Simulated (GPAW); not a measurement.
An input for GPAW 26.7.0 (BN (Fmm2)):

```python
import json
import numpy as np
from gpaw.mpi import world
from gpaw.response.g0w0 import G0W0

gw = G0W0('full.gpw',
    filename='gw',
    kpts=[0, 2, 3, 38],
    bands=(2, 6),
    ecut=48,
    nbands=14,
    integrate_gamma='WS',
    ppa=True)
gw.calculate()
res = {mode: {k: v for k, v in r.items() if k != 'sigma_eskwn'}
       for mode, r in gw.all_results.items()}

if world.rank == 0:
    with open('result.json', 'w') as f:
        json.dump(res, f, default=lambda x: x.tolist())
```

```sh
mpirun -n 4 gpaw python run.py
```

The stored states that it reads are on a 6×6×6 mesh. It takes space group Fmm2 (No. 42, orthorhombic). The conventional cell has a = 2.503 Å, b = 6.991 Å, c = 4.332 Å, α = 90.00°, β = 90.00°, γ = 90.00°. Nearest to B lie 3 N at 1.44 Å. N has 3 B at 1.44 Å nearest. Farther neighbours and most contacts between anions are not listed.

Question: How long will it take on 4 MPI ranks of Arm Neoverse N1, shared host, and how much memory?

It took 85 s; on shared hardware allow 43 s to 2.8 min. Peak host memory was 1.2 GiB.

The screening grows as filled bands × empty bands × pairs of k points, times the square of the screening basis for the matrix.

[Paths, hosts, dates, memory and timing lines, banners, echoed tables and standing remarks are left out of the program output.]

[Logs are printed without paths, hosts, clocks, repeated set-up lines and the standing remarks that a program may print on its own settings, such as how far it seeks lower states.]

[Runs of the session that timed out or met a known fault of the program may be left out.]

[Hosts, paths, dates, database ids (printed as entryN), source tags and the programs' standing remarks are cut or masked in the printed files.]
